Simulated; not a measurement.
# AlN (P6_3mc): F_N, q = 0

How does the lattice of AlN (P6_3mc) respond to F_N at charge 0, and which states lie at the filling edge? The model is a cell of 72 host atoms with 1 N taken out and 1 F put in.

Method: plane-wave PAW DFT, r2SCAN; relaxation and single points of a defect supercell.

## (1) The starting structure

The cell holds 72 atoms: 36 Al, 35 N and 1 F. Its edges and angles: a = 9.320 Å, b = 9.320 Å, c = 9.956 Å, α = 90.0°, β = 90.0°, γ = 120.0°. It derives from AlN (space group P6_3mc). Nearest the centre at fractional (0.556, 0.444, 0.440): F35 at 0.00 Å, Al26 at 1.89 Å, Al58 at 1.89 Å, Al34 at 1.89 Å, Al33 at 1.90 Å, N28 at 3.07 Å, N32 at 3.07 Å, N60 at 3.07 Å.

As a file:

```xyz
72
Lattice="9.3196 0.0000 0.0000 -4.6598 8.0710 0.0000 0.0000 0.0000 9.9565" Properties=species:S:1:pos:R:3 pbc="T T T"
Al    1.5533    0.8968    2.4852
Al    0.0000    1.7936    4.9743
N     1.5533    0.8968    4.3848
N     0.0000    1.7936    1.8957
Al    1.5533    0.8968    7.4634
Al    0.0000    1.7936    9.9525
N     1.5533    0.8968    9.3631
N     0.0000    1.7936    6.8739
Al    0.0000    3.5871    2.4852
Al   -1.5533    4.4839    4.9743
N     0.0000    3.5871    4.3848
N    -1.5533    4.4839    1.8957
Al    0.0000    3.5871    7.4634
Al   -1.5533    4.4839    9.9525
N     0.0000    3.5871    9.3631
N    -1.5533    4.4839    6.8739
Al   -1.5533    6.2774    2.4852
Al   -3.1065    7.1742    4.9743
N    -1.5533    6.2774    4.3848
N    -3.1065    7.1742    1.8957
Al   -1.5533    6.2774    7.4634
Al   -3.1065    7.1742    9.9525
N    -1.5533    6.2774    9.3631
N    -3.1065    7.1742    6.8739
Al    4.6598    0.8968    2.4852
Al    3.1065    1.7936    4.9743
N     4.6598    0.8968    4.3848
N     3.1065    1.7936    1.8957
Al    4.6598    0.8968    7.4634
Al    3.1065    1.7936    9.9525
N     4.6598    0.8968    9.3631
N     3.1065    1.7936    6.8739
Al    3.1065    3.5871    2.4852
Al    1.5533    4.4839    4.9743
F     3.1065    3.5871    4.3848
N     1.5533    4.4839    1.8957
Al    3.1065    3.5871    7.4634
Al    1.5533    4.4839    9.9525
N     3.1065    3.5871    9.3631
N     1.5533    4.4839    6.8739
Al    1.5533    6.2774    2.4852
Al    0.0000    7.1742    4.9743
N     1.5533    6.2774    4.3848
N     0.0000    7.1742    1.8957
Al    1.5533    6.2774    7.4634
Al    0.0000    7.1742    9.9525
N     1.5533    6.2774    9.3631
N     0.0000    7.1742    6.8739
Al    7.7663    0.8968    2.4852
Al    6.2130    1.7936    4.9743
N     7.7663    0.8968    4.3848
N     6.2130    1.7936    1.8957
Al    7.7663    0.8968    7.4634
Al    6.2130    1.7936    9.9525
N     7.7663    0.8968    9.3631
N     6.2130    1.7936    6.8739
Al    6.2130    3.5871    2.4852
Al    4.6598    4.4839    4.9743
N     6.2130    3.5871    4.3848
N     4.6598    4.4839    1.8957
Al    6.2130    3.5871    7.4634
Al    4.6598    4.4839    9.9525
N     6.2130    3.5871    9.3631
N     4.6598    4.4839    6.8739
Al    4.6598    6.2774    2.4852
Al    3.1065    7.1742    4.9743
N     4.6598    6.2774    4.3848
N     3.1065    7.1742    1.8957
Al    4.6598    6.2774    7.4634
Al    3.1065    7.1742    9.9525
N     4.6598    6.2774    9.3631
N     3.1065    7.1742    6.8739
```

The host's dielectric constants go in as inputs: (4.49, 4.49, 4.72) for the electrons alone, (8.15, 8.15, 9.65) with the ions, computed on the host (DFPT, PBEsol, on the r2SCAN cell), and a cell off the functional's own equilibrium shifts the ionic part.

The cell's shortest repeat is 9.3 Å.

## (2) Relaxing the atoms, r2SCAN

Random displacements of about 0.05 Å break the site symmetry at the start, so that the relaxation can reach a distorted minimum if there is one. Forces are taken at one point at (¼, ¼, ¼).

File q0.relax/input.yaml:

```yaml
crystal:
  lattice:
    - [9.31956554, 9.0e-08, 0.0]
    - [-4.65978284, 8.07098046, 0.0]
    - [0.0, 0.0, 9.95647772]
  atoms:
    - { symbol: Al, position: [0.22222222, 0.11111111, 0.24960167] }
    - { symbol: Al, position: [0.11111111, 0.22222222, 0.49960167] }
    - { symbol: "N", position: [0.22222222, 0.11111111, 0.44039833] }
    - { symbol: "N", position: [0.11111111, 0.22222222, 0.19039833] }
    - { symbol: Al, position: [0.22222222, 0.11111111, 0.74960167] }
    - { symbol: Al, position: [0.11111111, 0.22222222, 0.99960167] }
    - { symbol: "N", position: [0.22222222, 0.11111111, 0.94039833] }
    - { symbol: "N", position: [0.11111111, 0.22222222, 0.69039833] }
    - { symbol: Al, position: [0.22222222, 0.44444444, 0.24960167] }
    - { symbol: Al, position: [0.11111111, 0.55555556, 0.49960167] }
    - { symbol: "N", position: [0.22222222, 0.44444444, 0.44039833] }
    - { symbol: "N", position: [0.11111111, 0.55555556, 0.19039833] }
    - { symbol: Al, position: [0.22222222, 0.44444444, 0.74960167] }
    - { symbol: Al, position: [0.11111111, 0.55555556, 0.99960167] }
    - { symbol: "N", position: [0.22222222, 0.44444444, 0.94039833] }
    - { symbol: "N", position: [0.11111111, 0.55555556, 0.69039833] }
    - { symbol: Al, position: [0.22222222, 0.77777778, 0.24960167] }
    - { symbol: Al, position: [0.11111111, 0.88888889, 0.49960167] }
    - { symbol: "N", position: [0.22222222, 0.77777778, 0.44039833] }
    - { symbol: "N", position: [0.11111111, 0.88888889, 0.19039833] }
    - { symbol: Al, position: [0.22222222, 0.77777778, 0.74960167] }
    - { symbol: Al, position: [0.11111111, 0.88888889, 0.99960167] }
    - { symbol: "N", position: [0.22222222, 0.77777778, 0.94039833] }
    - { symbol: "N", position: [0.11111111, 0.88888889, 0.69039833] }
    - { symbol: Al, position: [0.55555556, 0.11111111, 0.24960167] }
    - { symbol: Al, position: [0.44444444, 0.22222222, 0.49960167] }
    - { symbol: "N", position: [0.55555556, 0.11111111, 0.44039833] }
    - { symbol: "N", position: [0.44444444, 0.22222222, 0.19039833] }
    - { symbol: Al, position: [0.55555556, 0.11111111, 0.74960167] }
    - { symbol: Al, position: [0.44444444, 0.22222222, 0.99960167] }
    - { symbol: "N", position: [0.55555556, 0.11111111, 0.94039833] }
    - { symbol: "N", position: [0.44444444, 0.22222222, 0.69039833] }
    - { symbol: Al, position: [0.55555556, 0.44444444, 0.24960167] }
    - { symbol: Al, position: [0.44444444, 0.55555556, 0.49960167] }
    - { symbol: F, position: [0.55555556, 0.44444444, 0.44039833] }
    - { symbol: "N", position: [0.44444444, 0.55555556, 0.19039833] }
    - { symbol: Al, position: [0.55555556, 0.44444444, 0.74960167] }
    - { symbol: Al, position: [0.44444444, 0.55555556, 0.99960167] }
    - { symbol: "N", position: [0.55555556, 0.44444444, 0.94039833] }
    - { symbol: "N", position: [0.44444444, 0.55555556, 0.69039833] }
    - { symbol: Al, position: [0.55555556, 0.77777778, 0.24960167] }
    - { symbol: Al, position: [0.44444444, 0.88888889, 0.49960167] }
    - { symbol: "N", position: [0.55555556, 0.77777778, 0.44039833] }
    - { symbol: "N", position: [0.44444444, 0.88888889, 0.19039833] }
    - { symbol: Al, position: [0.55555556, 0.77777778, 0.74960167] }
    - { symbol: Al, position: [0.44444444, 0.88888889, 0.99960167] }
    - { symbol: "N", position: [0.55555556, 0.77777778, 0.94039833] }
    - { symbol: "N", position: [0.44444444, 0.88888889, 0.69039833] }
    - { symbol: Al, position: [0.88888889, 0.11111111, 0.24960167] }
    - { symbol: Al, position: [0.77777778, 0.22222222, 0.49960167] }
    - { symbol: "N", position: [0.88888889, 0.11111111, 0.44039833] }
    - { symbol: "N", position: [0.77777778, 0.22222222, 0.19039833] }
    - { symbol: Al, position: [0.88888889, 0.11111111, 0.74960167] }
    - { symbol: Al, position: [0.77777778, 0.22222222, 0.99960167] }
    - { symbol: "N", position: [0.88888889, 0.11111111, 0.94039833] }
    - { symbol: "N", position: [0.77777778, 0.22222222, 0.69039833] }
    - { symbol: Al, position: [0.88888889, 0.44444444, 0.24960167] }
    - { symbol: Al, position: [0.77777778, 0.55555556, 0.49960167] }
    - { symbol: "N", position: [0.88888889, 0.44444444, 0.44039833] }
    - { symbol: "N", position: [0.77777778, 0.55555556, 0.19039833] }
    - { symbol: Al, position: [0.88888889, 0.44444444, 0.74960167] }
    - { symbol: Al, position: [0.77777778, 0.55555556, 0.99960167] }
    - { symbol: "N", position: [0.88888889, 0.44444444, 0.94039833] }
    - { symbol: "N", position: [0.77777778, 0.55555556, 0.69039833] }
    - { symbol: Al, position: [0.88888889, 0.77777778, 0.24960167] }
    - { symbol: Al, position: [0.77777778, 0.88888889, 0.49960167] }
    - { symbol: "N", position: [0.88888889, 0.77777778, 0.44039833] }
    - { symbol: "N", position: [0.77777778, 0.88888889, 0.19039833] }
    - { symbol: Al, position: [0.88888889, 0.77777778, 0.74960167] }
    - { symbol: Al, position: [0.77777778, 0.88888889, 0.99960167] }
    - { symbol: "N", position: [0.88888889, 0.77777778, 0.94039833] }
    - { symbol: "N", position: [0.77777778, 0.88888889, 0.69039833] }
  host:
    repeats: [3, 3, 2]
    atoms:
      - { symbol: Al, position: [0.66666667, 0.33333333, 0.49920333] }
      - { symbol: Al, position: [0.33333333, 0.66666667, 0.99920333] }
      - { symbol: "N", position: [0.66666667, 0.33333333, 0.88079667] }
      - { symbol: "N", position: [0.33333333, 0.66666667, 0.38079667] }
basis:
  ecutwfc: 500
  xc_grid: 2
hamiltonian:
  xc: r2scan
  pseudopotentials: { kind: paw, paw: { folder: soft_1 } }
kpoints:
  mp_grid: { grid: [1, 1, 1], shift: [0.25, 0.25, 0.25] }
scf:
  occupations: { method: fixed }
  max_iter: 80
output:
  forces: true
  charged_corrections:
    epsilon: [4.49, 4.49, 4.72]
    static_epsilon: [8.15, 8.15, 9.65]
    defect_position: [0.555556, 0.444444, 0.440398]
relax:
  f_tol: 0.02
  max_steps: 80
  random_displacement: { amplitude: 0.05, seed: 2814 }
checkpoint:
  write: "../q0.relax.run"
  compress: false
  write_wavefunctions: true
  write_every: 100000
```

Run with:

```bash
$ dft run input.yaml --threads 4 --pin off --max-ram 7536MiB --backend cpu --events-out ev --progress --plain --runs-dir out
```

Numbers of over 12 decimals in the logs are rounded to 6 here.

The log of the run:

```text
[... repeated set-up lines and file paths are left out, and long positions are rounded to six places ...]
Engine: dft, aarch64-unknown-linux-gnu
Pseudopotentials: kind: paw
Pseudopotential: Al, paw, valence charge 3, recommended cutoff 500 eV (meta_gga), soft_1/Al.paw
Pseudopotential: N, paw, valence charge 5, recommended cutoff 500 eV (meta_gga), soft_1/N.paw
Pseudopotential: F, paw, valence charge 7, recommended cutoff 500 eV (meta_gga), soft_1/F.paw
Functional definition: r2SCAN
  parameter k0 = 0.174
  parameter k1 = 0.065
  parameter a1 = 4.9479
  exchange = r2scan_x(k0 = k0, k1 = k1, a1 = a1)
  correlation = r2scan_c
Crystal: 72 atoms, lattice volume = 748.907 Å³
Basis set: ecut = 500 eV, 18913 PW (Γ), exchange–correlation on 144×144×150 points (8 copies of the dense FFT grid, shifted against one another)
Bands: 217, of which v1, the nominal top of the filled ones, is band 145 counted from 1 (144 counted from 0)
Symmetry: 1 space group operations
k-points: 1
Non-local potential: Al, projectors of the file, l = 0: 2, l = 1: 2, l = 2: 1
Non-local potential: N, projectors of the file, l = 0: 2, l = 1: 2, l = 2: 1
Non-local potential: F, projectors of the file, l = 0: 2, l = 1: 2, l = 2: 1
PAW form: soft (Blöchl's): semilocal exchange-correlation on the pseudo side does not see the compensation charge
PAW frozen core: Al, regenerated for the run's functional (the file was generated under x = pbe(κ = 0.804, μ = 0.219515), c = pbe(β = 0.066725))
PAW frozen core: N, regenerated for the run's functional (the file was generated under x = pbe(κ = 0.804, μ = 0.219515), c = pbe(β = 0.066725))
PAW frozen core: F, regenerated for the run's functional (the file was generated under x = pbe(κ = 0.804, μ = 0.219515), c = pbe(β = 0.066725))
PAW one-centre angular grid: Al, 302 points (default); XC on 160 Gauss nodes
PAW one-centre angular grid: N, 302 points (default); XC on 160 Gauss nodes
PAW one-centre angular grid: F, 302 points (default); XC on 160 Gauss nodes
Initial density: superposition of atomic densities (chi_scale 0.1, normalization cell, long waves kept (reshape's long-wave potential 0.51 eV rms))
Initial wavefunctions: pseudopotential atomic-orbital guess
Functional: x = r2scan, c = r2scan; τ floored in thin density (d = 2e-4 eV/Å³)
SCF iter   1: F=—  HF=-33895.269491 eV  |F-HF|=—  |Δ(HF+E_count)|=         —  Δρ=1.52e-1  dr2=2.39e2  dr2_τ=2.09e1  ethr=3.10e-3  ⟨swp⟩=5.0  Hψ=744  notcnv=0  defer=67
preconditioner: auto → Resta (q_TF=auto, 2.329 Å⁻¹)  ε∞=3.3  [insulator: Δε(μ)=0.652 eV  Ē_g=15.309 eV  n_scr=156 (ndim 8)  ℏωp=23.1 eV  f_vac=0.000  ε∞_Penn≈3.3]
SCF iter   2: F=—  HF=-33838.879219 eV  |F-HF|=—  |Δ(HF+E_count)|=    5.64e1  Δρ=5.89e-2  dr2=1.53e1  dr2_τ=5.11e0  ethr=3.10e-3  ⟨swp⟩=6.0  Hψ=654  notcnv=0  defer=67
SCF iter   3: F=—  HF=-33840.957921 eV  |F-HF|=—  |Δ(HF+E_count)|=    2.08e0  Δρ=2.77e-2  dr2=3.97e0  dr2_τ=2.16e-1  ethr=3.10e-3  ⟨swp⟩=2.0  Hψ=376  notcnv=0  defer=67
SCF iter   4: F=—  HF=-33841.270774 eV  |F-HF|=—  |Δ(HF+E_count)|=   3.13e-1  Δρ=8.46e-3  dr2=3.62e-1  dr2_τ=4.71e-2  ethr=1.37e-3  ⟨swp⟩=4.0  Hψ=348  notcnv=0  defer=69
SCF iter   5: F=—  HF=-33841.255243 eV  |F-HF|=—  |Δ(HF+E_count)|=   1.55e-2  Δρ=1.40e-3  dr2=8.79e-3  dr2_τ=9.69e-4  ethr=1.25e-4  ⟨swp⟩=3.0  Hψ=301  notcnv=0  defer=70
SCF iter   6: F=—  HF=-33841.257900 eV  |F-HF|=—  |Δ(HF+E_count)|=   2.66e-3  Δρ=3.95e-4  dr2=1.17e-3  dr2_τ=1.43e-4  ethr=3.03e-6  ⟨swp⟩=4.0  Hψ=366  notcnv=0  defer=70
SCF iter   7: F=—  HF=-33841.257893 eV  |F-HF|=—  |Δ(HF+E_count)|=   7.81e-6  Δρ=1.17e-4  dr2=1.07e-4  dr2_τ=9.89e-6  ethr=4.04e-7  ⟨swp⟩=2.0  Hψ=280  notcnv=0  defer=70
SCF iter   8: F=-33841.257885 eV  HF=-33841.257890 eV  |F-HF|=4.76e-6  |Δ(HF+E_count)|=   2.59e-6  Δρ=3.39e-5  dr2=8.92e-6  dr2_τ=1.13e-6  ethr=3.45e-9  ⟨swp⟩=4.0  Hψ=660  notcnv=0
SCF 1 converged in 8 iterations: F = -33841.257885 eV  dr2 = 8.92e-6
  greatest PAW one-centre occupation: 0.961 electrons in one spin orbital (limit 2), on the F atom at site 34 (counted from 0), in its partial waves of l = 0
relax step   1: F+E_penalty+E_count = -33841.25788522 eV  Δ(F+E_penalty+E_count) = +0.000e0 eV  max|allowed force component| = 3.826e0 eV/Å  Δτ_max = 0.0000 Å  (8 SCF iters, dr2 threshold 1.00e-5 eV, accepted)
[...]
relax step   2: F+E_penalty+E_count = -33843.42523334 eV  Δ(F+E_penalty+E_count) = -2.167e0 eV  max|allowed force component| = 2.399e0 eV/Å  Δτ_max = 0.1288 Å  (6 SCF iters, dr2 threshold 1.00e-4 eV, accepted)
relax step   3: F+E_penalty+E_count = -33844.99735826 eV  Δ(F+E_penalty+E_count) = -1.572e0 eV  max|allowed force component| = 3.236e0 eV/Å  Δτ_max = 0.1953 Å  (6 SCF iters, dr2 threshold 1.00e-4 eV, accepted)
relax step   4: F+E_penalty+E_count = -33845.72212783 eV  Δ(F+E_penalty+E_count) = -7.248e-1 eV  max|allowed force component| = 2.285e0 eV/Å  Δτ_max = 0.2000 Å  (6 SCF iters, dr2 threshold 1.00e-4 eV, accepted)
relax step   5: F+E_penalty+E_count = -33845.98740710 eV  Δ(F+E_penalty+E_count) = -2.653e-1 eV  max|allowed force component| = 6.142e-1 eV/Å  Δτ_max = 0.1966 Å  (6 SCF iters, dr2 threshold 1.00e-4 eV, accepted)
relax step   6: F+E_penalty+E_count = -33846.01875172 eV  Δ(F+E_penalty+E_count) = -3.134e-2 eV  max|allowed force component| = 8.898e-1 eV/Å  Δτ_max = 0.1483 Å  (6 SCF iters, dr2 threshold 2.73e-5 eV, accepted)
relax step   7: F+E_penalty+E_count = -33846.06603330 eV  Δ(F+E_penalty+E_count) = -4.728e-2 eV  max|allowed force component| = 4.349e-1 eV/Å  Δτ_max = 0.0298 Å  (4 SCF iters, dr2 threshold 5.72e-5 eV, accepted)
relax step   8: F+E_penalty+E_count = -33846.14944707 eV  Δ(F+E_penalty+E_count) = -8.341e-2 eV  max|allowed force component| = 5.231e-1 eV/Å  Δτ_max = 0.1884 Å  (6 SCF iters, dr2 threshold 4.52e-5 eV, accepted)
relax step   9: F+E_penalty+E_count = -33846.23855453 eV  Δ(F+E_penalty+E_count) = -8.911e-2 eV  max|allowed force component| = 2.443e-1 eV/Å  Δτ_max = 0.1988 Å  (6 SCF iters, dr2 threshold 6.54e-5 eV, accepted)
relax step  10: F+E_penalty+E_count = -33845.72846749 eV  Δ(F+E_penalty+E_count) = +5.101e-1 eV  max|allowed force component| = 2.372e0 eV/Å  Δτ_max = 0.1949 Å  (6 SCF iters, dr2 threshold 1.30e-5 eV, rejected (line search))
relax step  11: F+E_penalty+E_count = -33846.26670244 eV  Δ(F+E_penalty+E_count) = -2.815e-2 eV  max|allowed force component| = 2.927e-1 eV/Å  Δτ_max = 0.0975 Å  (8 SCF iters, accepted)
relax step  12: F+E_penalty+E_count = -33846.28340491 eV  Δ(F+E_penalty+E_count) = -1.670e-2 eV  max|allowed force component| = 1.893e-1 eV/Å  Δτ_max = 0.0863 Å  (5 SCF iters, dr2 threshold 1.87e-5 eV, accepted)
relax step  13: F+E_penalty+E_count = -33846.28951504 eV  Δ(F+E_penalty+E_count) = -6.110e-3 eV  max|allowed force component| = 1.195e-1 eV/Å  Δτ_max = 0.0408 Å  (5 SCF iters, dr2 threshold 1.50e-5 eV, accepted)
relax step  14: F+E_penalty+E_count = -33846.29121662 eV  Δ(F+E_penalty+E_count) = -1.702e-3 eV  max|allowed force component| = 5.337e-2 eV/Å  Δτ_max = 0.0486 Å  (5 SCF iters, dr2 threshold 5.69e-6 eV, accepted)
relax step  15: F+E_penalty+E_count = -33846.26065511 eV  Δ(F+E_penalty+E_count) = +3.056e-2 eV  max|allowed force component| = 2.111e-1 eV/Å  Δτ_max = 0.0641 Å  (7 SCF iters, dr2 threshold 5.68e-7 eV, rejected (line search))
[...]
relax step  16: F+E_penalty+E_count = -33846.29272856 eV  Δ(F+E_penalty+E_count) = -1.512e-3 eV  max|allowed force component| = 1.102e-2 eV/Å  Δτ_max = 0.0189 Å  (7 SCF iters, accepted)
NSCF: frozen V_eff on 1 k-points
the band table was solved once a step of the walk had ended and its energy, with any forces and stress, was formed, with the checks that follow a solve (1186 applications of the Hamiltonian). They found nothing against the state; [...]
iter 1 solved again at ethr=1.45e-11 eV; its pass at ethr=3.10e-3 eV (dr2=4.20e-8 eV) is discarded
SCF iter   1: F=—  HF=-33846.292729 eV  |F-HF|=—  |Δ(HF+E_count)|=         —  Δρ=2.95e-6  dr2=4.20e-8  dr2_τ=5.55e-9  ethr=1.45e-11  ⟨swp⟩=1.0  Hψ=604  notcnv=0
SCF iter   2: F=-33846.292729 eV  HF=-33846.292729 eV  |F-HF|=4.99e-9  |Δ(HF+E_count)|=  9.82e-10  Δρ=1.04e-6  dr2=5.59e-9  dr2_τ=8.36e-10  ethr=1.45e-11  ⟨swp⟩=4.0  Hψ=512  notcnv=0
SCF 17 converged in 2 iterations: F = -33846.292729 eV  dr2 = 5.59e-9
NSCF: frozen V_eff on 1 k-points
the band table was solved once a step of the walk had ended and its energy, with any forces and stress, was formed, with the checks that follow a solve (776 applications of the Hamiltonian). They found nothing against the state; [...]
SCF converged after 2 iterations
Free energy (F): -33846.292729 eV
Harris-Foulkes:  -33846.292729 eV  (|F-HF|=4.99e-9)
Internal energy: -33846.292729 eV  (E = F + TS)
E sigma→0 (E₀):  -33846.292729 eV
Fermi energy:    9.175935 eV
--- Per-component energies (eV) ---
  E_band       = 377.500513
  E_kinetic    = 5753.835538
  E_local      = -8107.723827  (includes V_loc(G=0)·N_el)
  E_nonlocal   = 1623.257409
  E_hartree    = 3047.129938
  E_xc         = -3484.847151
  E_vxc        = -4273.848817  (∫ρ·V_xc dr)
  E_paw        = -21857.576955  (= ΣΔE_a)
  E_vpaw       = -941.958281  (= ΣTr[D̂ρ^β])
  E_aug_tail   = 0.000669  (compensation charges beyond the density's cutoff)
  E_vtau       = 229.677807  (kinetic-family band-sum trace: ∫τ·v_τ [+ j·A + Jᵃ·Aᵃ] dr)
  E_ewald      = -10817.138297
  E_core_change = -3.230051  (= ΣΔE_core)
  E_smearing   = -0.000000  (= −TS)
  E_closure    = 0.000000  (closes the sum)
  Σ components = -33846.292729   (vs F -33846.292729, Δ=0.00e0)
--- Forces (eV/Å), atoms counted from 1 ---
  atom   1  Al     0.00329659     0.00138834     0.00003981
  atom   2  Al    -0.00161247     0.00203262     0.00051398
  [... 23 atoms left out ...]
  atom  26  Al     0.00466565     0.00301335    -0.00151535
  [... 1 atom left out ...]
  atom  28  N     -0.00339004    -0.00391526    -0.00336191
  [... 3 atoms left out ...]
  atom  32  N     -0.00216785    -0.00147771    -0.00534338
  atom  33  Al    -0.00057382     0.00165539     0.00293020
  atom  34  Al    -0.00062358    -0.00102127     0.00326334
  atom  35  F      0.00176777     0.00477343     0.01098392
  [... 4 atoms left out ...]
  atom  40  N     -0.00689917     0.00347277     0.00276603
  [... 17 atoms left out ...]
  atom  58  Al     0.00190085    -0.00943107     0.00073055
  [... 1 atom left out ...]
  atom  60  N      0.00604333     0.00588286    -0.01110703
  [... 3 atoms left out ...]
  atom  64  N      0.00484947     0.00235569     0.00106179
  [... 8 atoms left out ...]
  max |Σ_I F_I| component: 6.96e-3 eV/Å
--- Band table (eV) ---
  k-point 0: bands = ["-19.2567", "-8.7342", "-8.4329", "-8.4018", [... 209 left out ...] "17.8111", "17.8602", "17.9513", "18.2047"]
--- Relaxed structure (16 steps of the walk, 14 accepted, 0 SCFs on fresh bases) ---
  F+E_penalty+E_count = -33846.29272856 eV   max|allowed force component| = 1.102e-2 eV/Å
  atoms:
    - { symbol: Al, position: [0.224038, 0.113183, 0.252833] }
    - { symbol: Al, position: [0.111393, 0.220822, 0.500819] }
    [... 23 atoms left out ...]
    - { symbol: Al, position: [0.445017, 0.226542, 0.514544] }
    [... 1 atom left out ...]
    - { symbol: N, position: [0.445998, 0.225114, 0.189651] }
    [... 3 atoms left out ...]
    - { symbol: N, position: [0.438954, 0.211932, 0.704927] }
    - { symbol: Al, position: [0.560416, 0.453194, 0.207540] }
    - { symbol: Al, position: [0.442802, 0.548768, 0.506950] }
    - { symbol: F, position: [0.605843, 0.538145, 0.374559] }
    [... 4 atoms left out ...]
    - { symbol: N, position: [0.442138, 0.556344, 0.697335] }
    [... 17 atoms left out ...]
    - { symbol: Al, position: [0.773673, 0.551685, 0.505488] }
    [... 1 atom left out ...]
    - { symbol: N, position: [0.787175, 0.559175, 0.179795] }
    [... 3 atoms left out ...]
    - { symbol: N, position: [0.779748, 0.556392, 0.696017] }
    [... 8 atoms left out ...]
```

Run time: 3.2 min. Hardware: 4 threads of Arm Neoverse V1, shared host; peak memory 1.6 GiB; 12 min of CPU time.

(Part 1 of 2 ends here.)

[Logs are printed without paths, hosts, clocks, repeated set-up lines and the standing remarks that a program may print on its own settings, such as how far it seeks lower states.]

[Hosts, paths, dates, database ids (printed as entryN), source tags and the programs' standing remarks are cut or masked in the printed files.]

[A defect's name tells the site on which it was built; relaxed atoms can leave that site.]

[For some hosts the program warned that the k-mesh of the response run may be too coarse for force constants and the static dielectric constant; such warnings are not shown here.]
